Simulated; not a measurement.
**Charge state −2 of Si_O in Ga2O3 (C2/m)**

How does the lattice of Ga2O3 (C2/m) respond to Si_O at charge −2, and which states lie at the filling edge? The model is a cell of 120 host atoms with 1 O taken out and 1 Si put in.

Main program and level: unnamed code; plane-wave PAW DFT, r2SCAN; relaxation and single points of a defect supercell at fixed charge in a uniform background.

In doubt: warnings of the run leave room for a lower electronic state (step 2), so energies may not be the lowest and differences between runs may mislead.

### Step 1. Starting point

The cell holds 120 atoms: 48 Ga, 71 O and 1 Si. Cell: a = 12.253 Å, b = 9.117 Å, c = 11.616 Å, α = 90.0°, β = 103.8°, γ = 90.0°. It derives from Ga2O3 (space group C2/m). Nearest the centre at fractional (0.504, 0.667, 0.372): Si90 at 0.00 Å, Ga48 at 1.84 Å, Ga88 at 1.84 Å, Ga81 at 1.94 Å, O91 at 2.81 Å, O59 at 2.85 Å, O99 at 2.85 Å, O53 at 2.89 Å. The cell carries charge −2.

The host's dielectric constants go in as inputs: (4.07, 4.18, 4.18) for the electrons alone, principal values (10.78, 10.83, 13.86) with the ions, computed on the host (DFPT, PBEsol, on the r2SCAN cell), and a cell off the functional's own equilibrium shifts the ionic part.

The cell's shortest repeat is 9.1 Å.

The run is spin-polarised, with the moment locked to 2 μB.

### Step 2. Geometry, r2SCAN

Random displacements of about 0.05 Å break the site symmetry at the start, so that the relaxation can reach a distorted minimum if there is one. Forces are taken at one point at (¼, ¼, ¼). The cell holds 2 electrons more than the neutral one, with a uniform background that keeps it neutral on the whole. The moment is locked at 2 μB to get this spin state; other moments, where tried, are runs of their own.

qm2_M2.relax/input.yaml

```yaml
crystal:
  lattice:
    - [12.25319083, 0.0, -0.00523009]
    - [0.0, 3.03896096, 0.0]
    - [-1.38346229, 0.0, 5.64095242]
  atoms:
    - { symbol: Ga, position: [0.34129147, 0.0, 0.68554557] }
    - { symbol: Ga, position: [0.84129147, 0.5, 0.68554557] }
    - { symbol: Ga, position: [0.15870853, 0.5, 0.31445443] }
    - { symbol: Ga, position: [0.65870853, 0.0, 0.31445443] }
    - { symbol: Ga, position: [0.4094761, 0.5, 0.2051927] }
    - { symbol: Ga, position: [0.9094761, 0.0, 0.2051927] }
    - { symbol: Ga, position: [0.0905239, 0.0, 0.7948073] }
    - { symbol: Ga, position: [0.5905239, 0.5, 0.7948073] }
    - { symbol: O, position: [0.003746, 0.5, 0.74380369] }
    - { symbol: O, position: [0.503746, 0.0, 0.74380369] }
    - { symbol: O, position: [0.496254, 0.0, 0.25619631] }
    - { symbol: O, position: [0.996254, 0.5, 0.25619631] }
    - { symbol: O, position: [0.32666853, 0.5, 0.43647625] }
    - { symbol: O, position: [0.82666853, 0.0, 0.43647625] }
    - { symbol: O, position: [0.17333147, 0.0, 0.56352375] }
    - { symbol: O, position: [0.67333147, 0.5, 0.56352375] }
    - { symbol: O, position: [0.16419004, 0.0, 0.10911846] }
    - { symbol: O, position: [0.66419004, 0.5, 0.10911846] }
    - { symbol: O, position: [0.33580996, 0.5, 0.89088154] }
    - { symbol: O, position: [0.83580996, 0.0, 0.89088154] }
  supercell: [1, 3, 2]
  defects: [{ substitution: { at: 89, symbol: Si } }]
total_charge: -2
basis:
  ecutwfc: 500
  xc_grid: 2
hamiltonian:
  xc: r2scan
  pseudopotentials: { kind: paw, paw: { folder: soft_1 } }
kpoints:
  mp_grid: { grid: [1, 1, 1], shift: [0.25, 0.25, 0.25] }
magnetization:
  spin_polarized: true
  initial_magnetization: 2
  spin_locking: { lock_magnetization: hard }
scf:
  occupations: { method: fixed }
  max_iter: 80
output:
  forces: true
  charged_corrections:
    epsilon: [4.07, 4.18, 4.18]
    static_epsilon: [[11.02, 0.0, -0.83], [0.0, 10.83, 0.0], [-0.83, 0.0, 13.62]]
relax:
  f_tol: 0.02
  max_steps: 80
  random_displacement: { amplitude: 0.05, seed: 3583 }
checkpoint:
  write: "../qm2_M2.relax.run"
  compress: false
  write_wavefunctions: true
  write_every: 100000
```

Started as:

```
dft run input.yaml --threads 32 --pin off --max-ram 56524MiB --backend cuda --events-out ev --progress --plain --runs-dir out --max-vram 78GiB
```

The log of the run:

```text
Warning: This run holds its total moment fixed (magnetization.spin_locking.lock_magnetization: hard) and mixes its density by anderson or broyden (scf.mixing.algorithm, typed or taken by auto). Slabs  [...]
Engine: dft, aarch64-unknown-linux-gnu
[...]
Pseudopotential: Ga, paw, valence charge 13, recommended cutoff 500 eV (meta_gga), soft_1/Ga.paw
Pseudopotential: O, paw, valence charge 6, recommended cutoff 500 eV (meta_gga), soft_1/O.paw
Pseudopotential: Si, paw, valence charge 4, recommended cutoff 500 eV (meta_gga), soft_1/Si.paw
Functional definition: r2SCAN
[...]
Crystal: 120 atoms, lattice volume = 1260.180 Å³
Basis set: ecut = 500 eV, 32007 PW (Γ), exchange–correlation on 180×144×180 points (8 copies of the dense FFT grid, shifted against one another)
[...]
Functional: x = r2scan, c = r2scan; τ floored in thin density (d = 2e-4 eV/Å³)
SCF iter   1: F=—  HF=-222994.286596 eV  |F-HF|=—  |Δ(HF+E_count)|=         —  Δρ=6.28e-2 (↑6.10e-2 ↓6.28e-2)  dr2=1.27e2  dr2_τ=1.85e0  dr2_m=1.69e-1  M=2.000 μB ∫|m|=2.048 μB  β_m=1.20  ethr=3.10e-3 [...]
[...]
spin=Collinear: Resta preconditioning applied to the charge; magnetization (m = ρ↑ − ρ↓) channel mixes plain (no charge-response kernel on spin).
SCF iter   2: F=—  HF=-222978.599853 eV  |F-HF|=—  |Δ(HF+E_count)|=    1.57e1  Δρ=4.19e-2 (↑4.16e-2 ↓4.19e-2)  dr2=5.19e1  dr2_τ=1.53e-1  dr2_m=5.63e-2  M=2.000 μB ∫|m|=2.156 μB  β_m=1.20  ethr=3.10e- [...]
[...]
SCF 1 converged in 13 iterations: F = -222968.826485 eV  dr2 = 7.40e-7
[...]
SCF 2 converged in 8 iterations: F = -222974.119991 eV  dr2 = 5.19e-5
[...]
SCF 3 converged in 10 iterations: F = -222975.907259 eV  dr2 = 1.64e-6
[...]
SCF 9 converged in 2 iterations: F = -222976.254105 eV  dr2 = 1.53e-8
[...]
```

Run time: 23 s. Hardware: 1 × NVIDIA GB200 with 32 threads of Arm Neoverse V2, shared host; peak memory 4 GiB; 75 s of CPU time.

Step by step:

```tsv
step	energy less that of the first step (eV)	largest force component (eV/Å)
1	0.0000	7.6163
2	-5.2935	1.3435
3	-7.0808	0.6410
4	-7.3233	0.4530
5	-7.3953	0.1752
6	-7.4146	0.1624
7	-7.4258	0.0403
8	-7.4276	0.0149
```

The atoms that moved most (Å, from the sites as typed, ahead of the random displacement, the mean shift of all atoms taken out):

```tsv
atom	dx	dy	dz	length
Ga81	-0.420	0.000	0.401	0.581
Si90	-0.220	0.001	-0.537	0.581
O99	-0.257	0.168	0.124	0.331
O59	-0.258	-0.168	0.123	0.331
O53	-0.064	-0.259	-0.129	0.297
O93	-0.064	0.258	-0.128	0.295
O91	0.075	-0.001	-0.143	0.161
O56	0.106	-0.060	-0.029	0.125
```

The largest force component ends at 0.0149 eV/Å, within the tolerance of 0.02 eV/Å. The energy fell by 7.43 eV, counted from the randomly displaced start.

Neighbours of Si90 at the end:

```tsv
atom	distance (Å)
Ga81	2.197
Ga88	2.201
Ga48	2.202
O91	2.514
O93	2.726
O53	2.728
Ga85	2.924
Ga45	2.926
```

### Step 3. Single point

The relaxed structure is kept and the sampling changed to a 2×2×2 shifted mesh. This run also reports how far each state near the gap is spread, and the spin density at the nuclei.

The sampling is now a 2×2×2 shifted mesh.

qm2_M2.point/input.yaml

```yaml
crystal:
  checkpoint: "../qm2_M2.relax.run"
  host: checkpoint
total_charge: -2
basis:
  ecutwfc: 500
  xc_grid: 2
hamiltonian:
  xc: r2scan
  pseudopotentials: { kind: paw, paw: { folder: soft_1 } }
kpoints:
  mp_grid: { grid: [2, 2, 2], shift: [0.5, 0.5, 0.5] }
magnetization:
  spin_polarized: true
  initial_magnetization: 2
  spin_locking: { lock_magnetization: hard }
scf:
  occupations: { method: fermi_dirac, width: 0.01 }
  max_iter: 80
output:
  forces: true
  eigenvalues: true
  charged_corrections:
    epsilon: [4.07, 4.18, 4.18]
    static_epsilon: [[11.02, 0.0, -0.83], [0.0, 10.83, 0.0], [-0.83, 0.0, 13.62]]
    defect_position: [0.503746, 0.666667, 0.371902]
  eigenstates: { localisation: true }
  populations: true
  efg: {}
  band_densities: [{ bands: [v1, v1] }, { bands: [c1, c1] }]
  write_density: true
  write_potential: true
  volumetric_format: npy
checkpoint:
  read: "../qm2_M2.relax.run"
  write: "../qm2_M2.point.run"
  compress: false
  write_wavefunctions: false
  write_every: 100000
```

The log of the run:

```text
[...]
crystal.checkpoint: the structure is that of <dir>, a `relax` run, at its step 8: its result, under r2scan at a charge of -2 e; 120 atoms read, 0 with a starting moment; crystal.structure_sha256 for t [...]
[...]
Crystal: 120 atoms, lattice volume = 1260.180 Å³
Basis set: ecut = 500 eV, 32007 PW (Γ), exchange–correlation on 180×144×180 points (8 copies of the dense FFT grid, shifted against one another)
Bands: 649, of which v1, the nominal top of the filled ones, is band 528 counted from 1 (527 counted from 0)
[...]
k-points: 4 of 8 (time reversal used)
[...]
SCF 1 converged in 8 iterations: F = -222976.325510 eV  dr2 = 6.93e-9
[...]
SCF converged after 8 iterations
[...]
--- Löwdin populations: 120 sites ---
[...]
spilling = 0.002755 (of n_electrons = 1056.000000)
--- Band densities, each state counted as filled ---
[...]
```

Wall time 20 s (1 × NVIDIA GB200 with 32 threads); peak memory 5.3 GiB; 4.7 min of CPU time.

Under r2SCAN at a 2×2×2 shifted mesh the largest force component on this structure is 0.02 eV/Å.

States next to the filling edge at the first k-point, on the run's own zero (eigenstates.tsv). The participation number counts the atoms that a state is spread over, of 120; bands count from 0.

```tsv
spin	band	energy (eV)	occupation	participation	largest share on	share
down	521	7.635	1.00	14.0	O10	0.15
down	522	7.645	1.00	27.6	O29	0.07
down	523	7.676	1.00	31.0	O50	0.08
down	524	7.734	1.00	33.1	O57	0.07
down	525	9.342	1.00	8.5	Si90	0.24
down	526	9.736	1.00	6.7	Si90	0.31
down	527	11.675	0.00	77.2	Si90	0.07
down	528	12.092	0.00	14.6	Si90	0.23
down	529	12.573	0.00	113.3	Si90	0.02
down	530	12.870	0.00	86.8	Si90	0.06
down	531	13.371	0.00	111.6	Ga65	0.01
up	523	7.660	1.00	30.7	O32	0.09
up	524	7.714	1.00	32.2	O57	0.07
up	525	9.218	1.00	8.7	Si90	0.25
up	526	9.571	1.00	6.7	Si90	0.32
up	527	10.732	1.00	5.4	Si90	0.39
up	528	11.744	1.00	113.9	Si90	0.02
up	529	12.513	0.00	110.4	Ga28	0.02
up	530	12.748	0.00	111.6	Si90	0.02
up	531	13.322	0.00	111.1	Ga65	0.02
up	532	13.633	0.00	107.1	Ga105	0.02
up	533	13.736	0.00	101.9	Ga25	0.02
```

Under r2SCAN at the first k-point of a 2×2×2 shifted mesh, the highest filled state is spin up, spread over 114 of 120 atoms, and the lowest empty one, 0.07 eV below it, is spin down, spread over 77 of 120 atoms.

The largest moments in the atoms' spheres: Si90 0.21, O91 0.14, O93 0.03, O53 0.03, O111 0.02, O59 0.02 μB.

Contact couplings A = (2/3) μ0 ge μB gN μN ρs / (2S h), for each element's most abundant magnetic isotope:

```tsv
atom	isotope	distance from the centre (Å)	contact spin density (e/Å³)	A (MHz)
Si90	29Si	0.58	3.90	-256.6
Ga104	69Ga	3.37	1.56	124.0
Ga63	69Ga	6.16	1.39	111.0
Ga103	69Ga	6.16	1.39	110.8
Ga84	69Ga	3.54	1.33	106.3
Ga61	69Ga	6.70	1.28	102.2
Ga21	69Ga	6.70	1.28	102.2
Ga65	69Ga	3.55	1.24	98.6
Ga105	69Ga	3.55	1.24	98.5
Ga107	69Ga	6.52	1.22	97.0
```

From the caveats of place-levels on the r2SCAN run of this state at a 2×2×2 shifted mesh, each cut to its opening words:

- charge −2 (2 μB): it parts from the run at its places by a charge that spreads by about 2.7 Å along one vector (2 Å or more is wide), by its potential at epsilon [4.07, 4.18, [...]
- charge −2 (2 μB): its moments are held at its close (magnetization.spin_locking), by a field of 0.092 eV a Bohr magneton, and its energy and levels are of the state that this [...]
- charge −2 (2 μB): flagged: stability check not made

### Step 4. What came out

```json
{
  "charge": "−2",
  "total moment": "2.00 μB, locked in the input",
  "energy over the lowest state of this charge, uncorrected": "0.52 eV",
  "energy gained in the first finished relaxation of this state as set up": "7.43 eV, from the randomly displaced start",
  "largest displacement from the ideal sites": "0.58 Å",
  "neighbours of Si90": "Ga 2.20, Ga 2.20, Ga 2.20, O 2.51, O 2.73, O 2.73 Å",
  "move of Si90 off its site": "0.58 Å",
  "highest filled state at the first k-point": "spin up, spread over 114 of 120 atoms",
  "lowest empty state at the first k-point": "0.07 eV below it, spin down, spread over 77 of 120 atoms"
}
```

**Reading.** At charge −2 the cell relaxes by 7.43 eV from its start (a figure that depends in part on that start) in its first finished relaxation; after the last one (r2SCAN) atoms stand up to 0.58 Å from the ideal sites; at the first k-point the highest filled state is spread over 114 of 120 atoms and the lowest empty one lies 0.07 eV below it. place-levels (r2SCAN) holds charge −2 at 0 μB (lowest) and 2 μB (0.58 eV over the lowest), and puts (−1/−2) at 3.04 eV (with band filling) (no change of the lowest state) above the valence top, with a gap of 3.04 eV. Another run of this charge, with another spin or start, lies 0.52 eV lower under r2SCAN at a 2×2×2 shifted mesh, so this is not the ground state. The energy fell by 7.428 eV from the randomly displaced start; against the sites as typed, Ga81 ends farthest off, by 0.58 Å, once the mean shift is taken out. Under r2SCAN the spin or a carrier reads as spread out; as far as it is, those hyperfine couplings shrink as the cell grows and aren't those of a centre alone. Limits: r2SCAN makes the gap too small and tends to spread out bound carriers.

[Logs are printed without paths, hosts, clocks, repeated set-up lines and the standing remarks that a program may print on its own settings, such as how far it seeks lower states.]

[Hosts, paths, dates, database ids (printed as entryN), source tags and the programs' standing remarks are cut or masked in the printed files.]

[A defect's name tells the site on which it was built; relaxed atoms can leave that site.]

[For some hosts the program warned that the k-mesh of the response run may be too coarse for force constants and the static dielectric constant; such warnings are not shown here.]
